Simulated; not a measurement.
# Optical response of a layer of ZnBr2 (model structure), part 2 of 2

Wanted: the polarisability per area and the absorbance of a ZnBr2 (model structure) sheet. The structure is a model built here, which may or may not match a known phase.

DFT, PBE, plane-wave PAW, default files, scalar-relativistic, independent-particle optical response without local fields.

So far: Set-up; Relaxation.

## (3) Ground state and bands

First the ground state: is it a metal or has it a gap?

This step: DFT, PBE, plane-wave PAW, default files, scalar-relativistic, ground state.

The cell differs from the one that the last finished run ended in (c 29.575 → 17.970 Å).

Input file input.yaml:

```yaml
crystal:
  lattice:
    - [3.7978961322, 5.9e-09, 0.0]
    - [1.898948061, 3.2890745344, 0.0]
    - [0.0, 0.0, 17.97]
  atoms:
    - { symbol: Br, position: [0.6666666667, 0.6666666667, 0.4174439554] }
    - { symbol: Br, position: [0.3333333333, 0.3333333333, 0.5825560446] }
    - { symbol: Zn, position: [0.0, 0.0, 0.5] }
kpoints:
  mp_grid: { grid: [8, 8, 1] }
  band_path:
    path:
      - [0.0, 0.0, 0.0]
      - [0.0, -0.5, 0.0]
      - [0.33333333, -0.33333333, 0.0]
      - [0.0, 0.0, 0.0]
    npoints: 20
scf:
  occupations: { method: fermi_dirac, width: 0.05 }
  n_extra_bands: 7
hamiltonian:
  xc: pbe
  pseudopotentials: { kind: paw }
output:
  forces: true
  stress: true
  populations: true
  write_bands: true
  write_density: true
  write_potential: true
  elf: true
  volumetric_format: npy
```

Run with:

```console
> dft run input.yaml --threads 4 --pin off --max-ram 8192MiB --backend cpu --events-out ev --progress --plain --runs-dir out
```

Numbers of over 12 decimals in the logs are rounded to 6 here.

What it wrote:

```text
[...]
Crystal: 3 atoms, lattice volume = 224.473 Å³
Basis set: ecut = 420 eV, 4405 PW (Γ), exchange–correlation on 54×54×250 points (8 copies of the dense FFT grid, shifted against one another)
Bands: 20, of which v1, the nominal top of the filled ones, is band 13 counted from 1 (12 counted from 0)
Symmetry: 12 space group operations
[...]
k-points: 10 of 64
[...]
SCF iter   1: F=—  HF=-8887.846076 eV  |F-HF|=—  |Δ(HF+E_count)|=         —  Δρ=6.45e-4  dr2=1.44e-3  ethr=1.77e-3  ⟨swp⟩=9.6  Hψ=1359  notcnv=0  defer=3
[...]
SCF iter   8: F=-8887.848782 eV  HF=-8887.848782 eV  |F-HF|=7.05e-9  |Δ(HF+E_count)|=   2.74e-8  Δρ=1.13e-6  dr2=8.84e-9  ethr=3.85e-10  ⟨swp⟩=17.4  Hψ=1716  notcnv=0
SCF 1 converged in 8 iterations: F = -8887.848782 eV  dr2 = 8.84e-9
[...]
NSCF: frozen V_eff on 61 k-points
SCF converged after 8 iterations
Free energy (F): -8887.848782 eV
[...]
Internal energy: -8887.848782 eV  (E = F + TS)
E sigma→0 (E₀):  -8887.848782 eV
Fermi energy:    -1.732211 eV
[...]
--- Forces (eV/Å), atoms counted from 1 ---
  atom   1  Br     0.00000000    -0.00000000     0.00104807
  atom   2  Br    -0.00000000     0.00000000    -0.00104807
  atom   3  Zn    -0.00000000    -0.00000000     0.00000000
  max |Σ_I F_I| component: 3.70e-17 eV/Å
--- Stress (GPa, compression-positive) ---
        0.000232       0.000000       0.000000
        0.000000       0.000232       0.000000
        0.000000       0.000000      -0.002196
  P = ⅓ Tr σ = -0.0006 GPa (-0.006 kbar)
--- Band table (eV; the first three rows and the last of 10) ---
  k-point 0: bands = [... 9 lower, -3.7835, -3.7835, -3.5311, -3.5311, 0.0138, 2.0120, 3.2553, 3.3194, ... 3 higher]
  k-point 1: bands = [... 9 lower, -4.1675, -4.0352, -3.9484, -3.4977, 0.5041, 2.6088, 3.2453, 3.4910, ... 3 higher]
  k-point 2: bands = [... 9 lower, -4.7113, -4.4728, -4.0265, -3.5523, 0.7504, 2.7597, 3.8784, 4.0477, ... 3 higher]
  k-point 9: bands = [... 9 lower, -5.8963, -5.4209, -4.1160, -3.9266, 0.7148, 4.1853, 4.2496, 5.4770, ... 3 higher]
--- Löwdin populations: 3 sites ---
  site symbol       q [e]
     0     Br      7.5120
     1     Br      7.5120
     2     Zn     10.7610
  spilling = 0.008267 (of n_electrons = 26.000000)
```

Run time: 2.3 s. Hardware: 4 threads of Intel Xeon Platinum 8488C (Sapphire Rapids), shared host; peak memory 0.56 GiB; 7.8 s of CPU time.

Read-outs, printed or worked out from the files:

* free energy: -8887.8488 eV
* Fermi energy: -1.732 eV
* gap by band count: 3.482 eV
* electrons: 26
* symmetry operations: 12
* gap on the k-mesh: 3.482 eV
* gap on the path: 3.482 eV
* least direct gap on the path: 3.545 eV

There is a gap, 3.48 eV on the path, so no carriers' term is needed.

The electronic bands at the labelled points (eV, zero at the Fermi level; v1 is the highest filled band, c1 the lowest empty one):

| point | v4 | v3 | v2 | v1 | c1 | c2 | c3 | c4 |
| --- | --- | --- | --- | --- | --- | --- | --- | --- |
| Γ | -2.05 | -2.05 | -1.80 | -1.80 | 1.75 | 3.74 | 4.99 | 5.05 |
| halfway | -2.98 | -2.74 | -2.29 | -1.82 | 2.48 | 4.49 | 5.61 | 5.78 |
| M | -3.31 | -3.25 | -2.17 | -1.95 | 1.72 | 4.62 | 6.16 | 6.28 |
| halfway | -3.82 | -3.42 | -2.31 | -2.15 | 2.21 | 5.46 | 6.21 | 6.64 |
| K | -4.31 | -3.91 | -2.30 | -2.30 | 2.50 | 5.99 | 5.99 | 7.64 |
| halfway | -3.58 | -2.63 | -2.33 | -2.07 | 2.64 | 5.20 | 5.31 | 6.13 |
| Γ | -2.05 | -2.05 | -1.80 | -1.80 | 1.75 | 3.74 | 4.99 | 5.05 |

ELF in the ca plane at fractional y = 0.000, with atoms of Zn within 0.2 Å of it. It is the smooth field of the valence electrons, not physical close to the nuclei.

Values, 5 rows by 16 columns, each cell a mean:
```
0.00 0.00 0.00 0.00 0.00 0.02 0.11 0.12 0.10 0.13 0.03 0.00 0.00 0.00 0.00 0.00
0.00 0.00 0.00 0.00 0.01 0.24 0.59 0.32 0.25 0.60 0.32 0.03 0.00 0.00 0.00 0.00
0.00 0.00 0.00 0.00 0.03 0.39 0.76 0.45 0.33 0.77 0.49 0.05 0.00 0.00 0.00 0.00
0.00 0.00 0.00 0.00 0.01 0.16 0.46 0.25 0.20 0.47 0.22 0.02 0.00 0.00 0.00 0.00
0.00 0.00 0.00 0.00 0.00 0.01 0.07 0.09 0.07 0.09 0.01 0.00 0.00 0.00 0.00 0.00
```
Atoms in or near the plane, at fractional coordinates: Zn at (0.50, 0.00).

Electrostatic potential energy in the ca plane at fractional y = 0.000, with atoms of Zn within 0.2 Å of it. With pseudopotentials it is smooth inside the atoms' cores, unlike the true potential.

Ten even steps from '0' (-21 eV) to '9' (4 eV), each cell a mean:
```
99999999999999999987000048999999999999999999
99999999999999999988510278999999999999999999
99999999999999999888776788899999999999999999
99999999999999999877888887789999999999999999
99999999999999999777888877789999999999999999
99999999999999999878888887889999999999999999
99999999999999999988743678899999999999999999
99999999999999999987200058999999999999999999
99999999999999999986000038999999999999999999
```
Atoms in or near the plane, at fractional coordinates: Zn at (0.50, 0.00).

## (4) Spectrum

The spectrum is a sum over vertical transitions between filled and empty bands at the fixed density, so many empty bands are needed.

This step: DFT, PBE, plane-wave PAW, default files, scalar-relativistic, independent-particle optical response without local fields.

input.yaml, the sections that differ from step 3:

```yaml
kpoints:
  mp_grid: { grid: [8, 8, 1] }
scf:
  occupations: { method: fixed }
output:
  optics:
    e_range: [0, 12]
    de: 0.05
    sigma: 0.1
    nscf_kmesh: { grid: [15, 15, 1] }
    bands: { spectra_wanted_up_to: 12 }
# crystal, hamiltonian: as in step 3
```

What it wrote:

```text
[...]
Crystal: 3 atoms, lattice volume = 224.473 Å³
Basis set: ecut = 420 eV, 4405 PW (Γ)
Bands: 17, of which v1, the nominal top of the filled ones, is band 13 counted from 1 (12 counted from 0)
Symmetry: 12 space group operations
[...]
k-points: 10 of 64
[...]
SCF iter   1: F=—  HF=-8887.848119 eV  |F-HF|=—  |Δ(HF+E_count)|=         —  Δρ=6.93e-4  dr2=8.74e-4  ethr=1.77e-3  ⟨swp⟩=6.6  Hψ=1004  notcnv=0  defer=19
[...]
SCF iter   9: F=-8887.848940 eV  HF=-8887.848940 eV  |F-HF|=5.46e-12  |Δ(HF+E_count)|=  5.82e-11  Δρ=1.11e-8  dr2=3.33e-13  ethr=1.00e-12  ⟨swp⟩=12.1  Hψ=975  notcnv=0
SCF 1 converged in 9 iterations: F = -8887.848940 eV  dr2 = 3.33e-13
[...]
output.optics: what the bands over the 41 summed would add to eps1, eps2 and the energy-loss function is held between a lower and an upper bound (10 Lanczos steps). eps1, eps2 and their loss function (loss_summed_bands) are given on every row as the summed bands alone make them. Along an axis, on a row where the two bounds hold the loss function to about 1 % of the greater of itself and 0.5 % of |1/eps|, its cell (loss_completed) is given, with the completed eps1 and eps2 that it is formed of (a cell that is left empty reads nan in the table and null in the record). The two bounds hold it so along every axis on all 241 rows up to 12.000 eV. [rest of the remark cut]
SCF converged after 9 iterations
Free energy (F): -8887.848940 eV
[...]
Internal energy: -8887.848940 eV  (E = F + TS)
E sigma→0 (E₀):  -8887.848940 eV
Fermi energy:    -3.497680 eV
[...]
--- Band table (eV; the first three rows and the last of 10) ---
  k-point 0: bands = [... 9 lower, -3.7834, -3.7834, -3.5310, -3.5310, 0.0139, 2.0122, 3.2428, 3.3200]
  k-point 1: bands = [... 9 lower, -4.1675, -4.0352, -3.9484, -3.4977, 0.5042, 2.6090, 3.2409, 3.4916]
  k-point 2: bands = [... 9 lower, -4.7112, -4.4727, -4.0265, -3.5523, 0.7505, 2.7600, 3.8777, 4.0435]
  k-point 9: bands = [... 9 lower, -5.8963, -5.4208, -4.1160, -3.9265, 0.7149, 4.1854, 4.2497, 5.4771]
```

Elapsed: 12 s, on 4 threads; peak memory 1.1 GiB.

This step gave:

```
static polarisability along x                         : 1.963 Å
onset (0.5 % absorbance, or the direct gap if higher) : 3.678 eV
strongest absorbance peak                             : 6.601 eV
peak absorbance                                       : 21.02 %
least direct gap on the mesh                          : 3.545 eV
bands summed                                          : 41
spectra valid up to                                   : 17.40 eV
program's estimate of the k-sum error in Im epsilon   : 0.09 %
electrons in the f-sum                                : 14.58
```

The absorbance of the free sheet, E ∥ x or y has structure finer than the step of the table below, so its rows give means over 0.25 eV, whole bins alone (the curve runs from 0 to 12 eV). Peaks (eV: height): 5.200: 17.2, 6.600: 21.0, 8.200: 15.7, 9.150: 15.6, 10.050: 15.1.

Absorbance of the free sheet, E ∥ x or y against photon energy; means over each step:

| photon energy (eV) | absorbance of the free sheet, E ∥ x or y (%) |
| --- | --- |
| 3.25 | 1.5e-4 |
| 3.50 | 0.0811 |
| 3.75 | 1.27 |
| 4.00 | 3.03 |
| 4.25 | 3.27 |
| 4.50 | 3.66 |
| 4.75 | 4.53 |
| 5.00 | 10.2 |
| 5.25 | 14.4 |
| 5.50 | 8.10 |
| 5.75 | 8.04 |
| 6.00 | 7.72 |
| 6.25 | 11.7 |
| 6.50 | 17.8 |
| 6.75 | 17.3 |
| 7.00 | 11.4 |
| 7.25 | 6.88 |
| 7.50 | 7.76 |
| 7.75 | 9.66 |
| 8.00 | 12.9 |
| 8.25 | 14.1 |
| 8.50 | 9.91 |
| 8.75 | 10.3 |
| 9.00 | 13.5 |
| 9.25 | 13.5 |
| 9.50 | 11.3 |
| 9.75 | 10.7 |
| 10.00 | 12.9 |
| 10.25 | 11.3 |
| 10.50 | 10.7 |
| 10.75 | 8.75 |
| 11.00 | 7.50 |
| 11.25 | 7.39 |
| 11.50 | 6.93 |
| 11.75 | 7.80 |

The Im polarisability per area, E ∥ x or y has structure finer than the step of the table below, so its rows give means over 0.25 eV, whole bins alone (the curve runs from 0 to 12 eV). Peaks (eV: height): 5.200: 6.35, 6.600: 6.45, 8.200: 3.60, 9.150: 3.19, 10.050: 2.80.

The Im polarisability per area, E ∥ x or y by photon energy; means over each step:

photon energy (eV), Im polarisability per area, E ∥ x or y (Å) and a bar:
```
     3.25       0.00 
     3.50       0.04 
     3.75       0.53 ###
     4.00       1.23 #######
     4.25       1.25 #######
     4.50       1.33 #######
     4.75       1.57 #########
     5.00       3.64 #####################
     5.25       5.11 #############################
     5.50       2.52 ##############
     5.75       2.40 ##############
     6.00       2.20 ############
     6.25       3.35 ###################
     6.50       5.31 ##############################
     6.75       4.95 ############################
     7.00       2.93 #################
     7.25       1.60 #########
     7.50       1.76 ##########
     7.75       2.17 ############
     8.00       2.93 #################
     8.25       3.15 ##################
     8.50       2.04 ############
     8.75       2.06 ############
     9.00       2.75 ################
     9.25       2.68 ###############
     9.50       2.11 ############
     9.75       1.94 ###########
    10.00       2.36 #############
    10.25       1.96 ###########
    10.50       1.81 ##########
    10.75       1.41 ########
    11.00       1.16 #######
    11.25       1.12 ######
    11.50       1.02 ######
    11.75       1.13 ######
```

Re polarisability per area, E ∥ x or y against photon energy:

| photon energy (eV) | Re polarisability per area, E ∥ x or y (Å) |
| --- | --- |
| 0.00 | 1.96 |
| 0.25 | 1.97 |
| 0.50 | 1.97 |
| 0.75 | 1.99 |
| 1.00 | 2.01 |
| 1.25 | 2.04 |
| 1.50 | 2.08 |
| 1.75 | 2.12 |
| 2.00 | 2.18 |
| 2.25 | 2.25 |
| 2.50 | 2.34 |
| 2.75 | 2.45 |
| 3.00 | 2.60 |
| 3.25 | 2.81 |
| 3.50 | 3.18 |
| 3.75 | 3.87 |
| 4.00 | 3.45 |
| 4.25 | 3.33 |
| 4.50 | 3.58 |
| 4.75 | 3.97 |
| 5.00 | 5.57 |
| 5.25 | 0.658 |
| 5.50 | 1.36 |
| 5.75 | 1.57 |
| 6.00 | 2.17 |
| 6.25 | 3.25 |
| 6.50 | 2.78 |
| 6.75 | -1.04 |
| 7.00 | -1.81 |
| 7.25 | -0.449 |
| 7.50 | 0.539 |
| 7.75 | 0.752 |
| 8.00 | 0.897 |
| 8.25 | -0.716 |
| 8.50 | -0.460 |
| 8.75 | 0.184 |
| 9.00 | 0.249 |
| 9.25 | -1.07 |
| 9.50 | -0.874 |
| 9.75 | -0.752 |
| 10.00 | -0.235 |
| 10.25 | -1.23 |
| 10.50 | -1.23 |
| 10.75 | -1.31 |
| 11.00 | -1.16 |
| 11.25 | -0.965 |
| 11.50 | -0.879 |
| 11.75 | -0.844 |
| 12.00 | -0.751 |

## (5) Static response with local fields

Perturbation theory gives the static response with local fields and the functional's kernel, and it needs no empty bands.

This step: DFT, PBE, plane-wave PAW, default files, scalar-relativistic, static field response by perturbation theory with local fields.

input.yaml, the sections that differ from step 4:

```yaml
crystal:
  lattice:
    - [3.7978961322, 5.9e-09, 0.0]
    - [1.898948061, 3.2890745344, 0.0]
    - [0.0, 0.0, 17.97]
  atoms:
    - { symbol: Br, position: [0.6666666667, 0.6666666667, 0.4174439554] }
    - { symbol: Br, position: [0.3333333333, 0.3333333333, 0.5825560446] }
    - { symbol: Zn, position: [0.0, 0.0, 0.5] }
  periodic: [true, true, false]
dielectric: {}
# kpoints, scf, hamiltonian: as in step 4
# output: removed
```

What it wrote:

```text
[...]
Warning: crystal.symmetry: narrowed to the stabiliser of the run's FFT grids — unitary ops 12 → 6. A dielectric: run reduces its k-points by its symmetry operations and, unless it solves one direction alone, fills in the field directions that it does not solve by them, which is exact only for operations that map its FFT grids onto themselves: under any other, a row that it fills in would bear another direction's share of the grids' error, or an atom's Born charges a like atom's. Excluded: 6 operations. The run can therefore solve more perturbations, solve them on more k-points, or both, and cost more. [rest of the remark cut]
[...]
Crystal: 3 atoms, lattice volume = 371.426 Å³
Basis set: ecut = 420 eV, 7287 PW (Γ), exchange–correlation on 54×54×400 points (8 copies of the dense FFT grid, shifted against one another)
Bands: 17, of which v1, the nominal top of the filled ones, is band 13 counted from 1 (12 counted from 0)
Symmetry: 12 space group operations
k-points: 21 of 64 (irreducible under 2 space group operations, time reversal used)
[...]
SCF iter   1: F=—  HF=-8887.847191 eV  |F-HF|=—  |Δ(HF+E_count)|=         —  Δρ=4.86e-4  dr2=7.84e-4  ethr=1.77e-3  ⟨swp⟩=8.9  Hψ=2475  notcnv=0  defer=42
[...]
SCF iter   9: F=-8887.848776 eV  HF=-8887.848776 eV  |F-HF|=9.64e-11  |Δ(HF+E_count)|=   1.74e-9  Δρ=4.64e-8  dr2=6.39e-12  ethr=1.00e-12  ⟨swp⟩=20.1  Hψ=2737  notcnv=0
SCF 1 converged in 9 iterations: F = -8887.848776 eV  dr2 = 6.39e-12
[...]
DFPT response loops at Γ: preconditioner auto → none (the input reference at scf.mixing.eps_inf says where Resta's filter doesn't serve); β = 0.50; Broyden in place of MSR1
── the response to a field inside a basis, on 8×8×1 k-points: an SCF that follows is theirs, and a resumed run solves both again ──
Bands: 14, of which v1, the nominal top of the filled ones, is band 13 counted from 1 (12 counted from 0)
k-points: 20 of 64 (irreducible under 2 space group operations, time reversal used)
[...]
Eigensolver: Dense (20 Hₖ)
SCF iter   1: F=—  HF=-8887.846178 eV  |F-HF|=—  |Δ(HF+E_count)|=         —  Δρ=6.41e-5  dr2=5.03e-6  ethr=1.00e-1
[...]
SCF iter   4: F=-8887.846183 eV  HF=-8887.846183 eV  |F-HF|=3.85e-8  |Δ(HF+E_count)|=   1.78e-6  Δρ=3.06e-6  dr2=6.27e-8  ethr=1.14e-8
SCF 1 converged in 4 iterations: F = -8887.846183 eV  dr2 = 6.27e-8
[...]
SCF converged after 9 iterations
Free energy (F): -8887.848776 eV
[...]
Internal energy: -8887.848776 eV  (E = F + TS)
E sigma→0 (E₀):  -8887.848776 eV
Fermi energy:    -7.078185 eV
[...]
--- Band table (eV; the first three rows and the last of 21) ---
  k-point 0: bands = [... 9 lower, -7.3639, -7.3639, -7.1115, -7.1115, -3.5666, -1.5686 (-1.5686°), -0.3328, -0.2551]
  k-point 1: bands = [... 9 lower, -7.7480, -7.6157, -7.5289, -7.0782, -3.0763, -0.9723 (-0.9723°), -0.3058, -0.1497]
  k-point 2: bands = [... 9 lower, -8.2917, -8.0532, -7.6070, -7.1328, -2.8300, -0.8201 (-0.8201°), 0.2780, 0.4894]
  k-point 20: bands = [... 9 lower, -9.3475, -8.6249, -7.8388, -7.3810, -2.8117, 0.2627, 0.7539, 1.7150]
  ° read free of the cell's end (the report's vacuum.weakly_bound_levels)
--- Dielectric response (ions clamped): 3 representative field directions + reference, inside a basis on a mesh of 64 k-points (Σ response iterations 15) ---
  ε∞ (high-frequency dielectric tensor):
        1.758128     0.000000    -0.000000
        0.000000     1.758128    -0.000000
       -0.000000    -0.000000     1.153901
  α∞ (the layer's polarisability for a field applied outside it; Å, Gaussian; ε∞ is over the cell's 29.734 Å):
        1.793856     0.000000    -0.000000
        0.000000     1.793856    -0.000000
       -0.000000    -0.000000     0.364155
  Born effective charges Z* (e; rows j = field, columns β = displacement):
    site 0:
        -1.42113   -0.00000   -0.00000
        -0.00000   -1.42113   -0.00000
        -0.00000   -0.00000   -0.20938
    site 1:
        -1.42113   -0.00000   -0.00000
        -0.00000   -1.42113   -0.00000
        -0.00000   -0.00000   -0.20938
    site 2:
         2.84225    0.00000    0.00000
         0.00000    2.84225    0.00000
         0.00000    0.00000    0.41875
  Z* charge neutrality: 2.106e-3 e pre-enforcement
  solved inside a basis spanned on kpoints, on 8×8×1 k-points, its susceptibility summed on 12×12×1: ε∞ is read to err by 3.8e-3, Z* by 1.4e-2 e (field_mesh: kpoints solves on kpoints); Z* is corrected for what the basis lacks
```

Elapsed: 25 s, on 4 threads; peak memory 1.2 GiB; 89 s of CPU time.

This step gave:

| Property | Result |
| --- | --- |
| static polarisability along x | 1.794 Å |

Polarisability per area with local fields (Å):

```
1.79 0.00 0.00
0.00 1.79 0.00
0.00 0.00 0.36
```

Diagonal elements. Born, by row:

| atom | Z*xx (e) | Z*yy (e) | Z*zz (e) |
| --- | --- | --- | --- |
| Br1 | -1.421 | -1.421 | -0.209 |
| Br2 | -1.421 | -1.421 | -0.209 |
| Zn3 | 2.842 | 2.842 | 0.419 |

The principal values of the polarisability per area with local fields are 0.36, 1.79 and 1.79 Å.

## (6) What came out

```
gap on the path                                                   : 3.48 eV
least direct gap on the path                                      : 3.54 eV
static polarisability along x                                     : 1.96 Å
onset (0.5 % absorbance, or the direct gap if higher)             : 3.68 eV
strongest absorbance peak                                         : 6.60 eV
peak absorbance                                                   : 21.0 %
static polarisability along x (static response with local fields) : 1.79 Å
```

What this shows: At this level (PBE, independent particles) the ZnBr2 sheet has a static in-plane polarisability of 1.96 Å (1.79 Å with local fields) and absorbs 0.0 % of green light at normal incidence. The gap is indirect (3.48 eV), so absorption without phonons can begin only at the direct gap of 3.54 eV. In the base run the highest peak of the absorbance is 21.0 % of normally incident light, at 6.60 eV (E ∥ x, up to 12 eV). With local fields and the functional's kernel the static response is 1.79 against 1.96 for independent particles (-9 %). In the base spectrum excitons and phonon-assisted transitions are missing, and so are local fields; PBE gaps are as a rule too small, which pulls the onset down and the polarisability up. In the base run ε includes the program's bounded estimate of what the bands above those summed add. In the base run the cell is 18.0 Å high, and the in-plane polarisability is (ε − 1) times that height over 4π; a run in another cell uses its own height.

[Logs are printed without paths, hosts, clocks, repeated set-up lines and the standing remarks that a program may print on its own settings, such as how far it seeks lower states.]

[Hosts, paths, dates, database ids (printed as entryN), source tags and the programs' standing remarks are cut or masked in the printed files.]
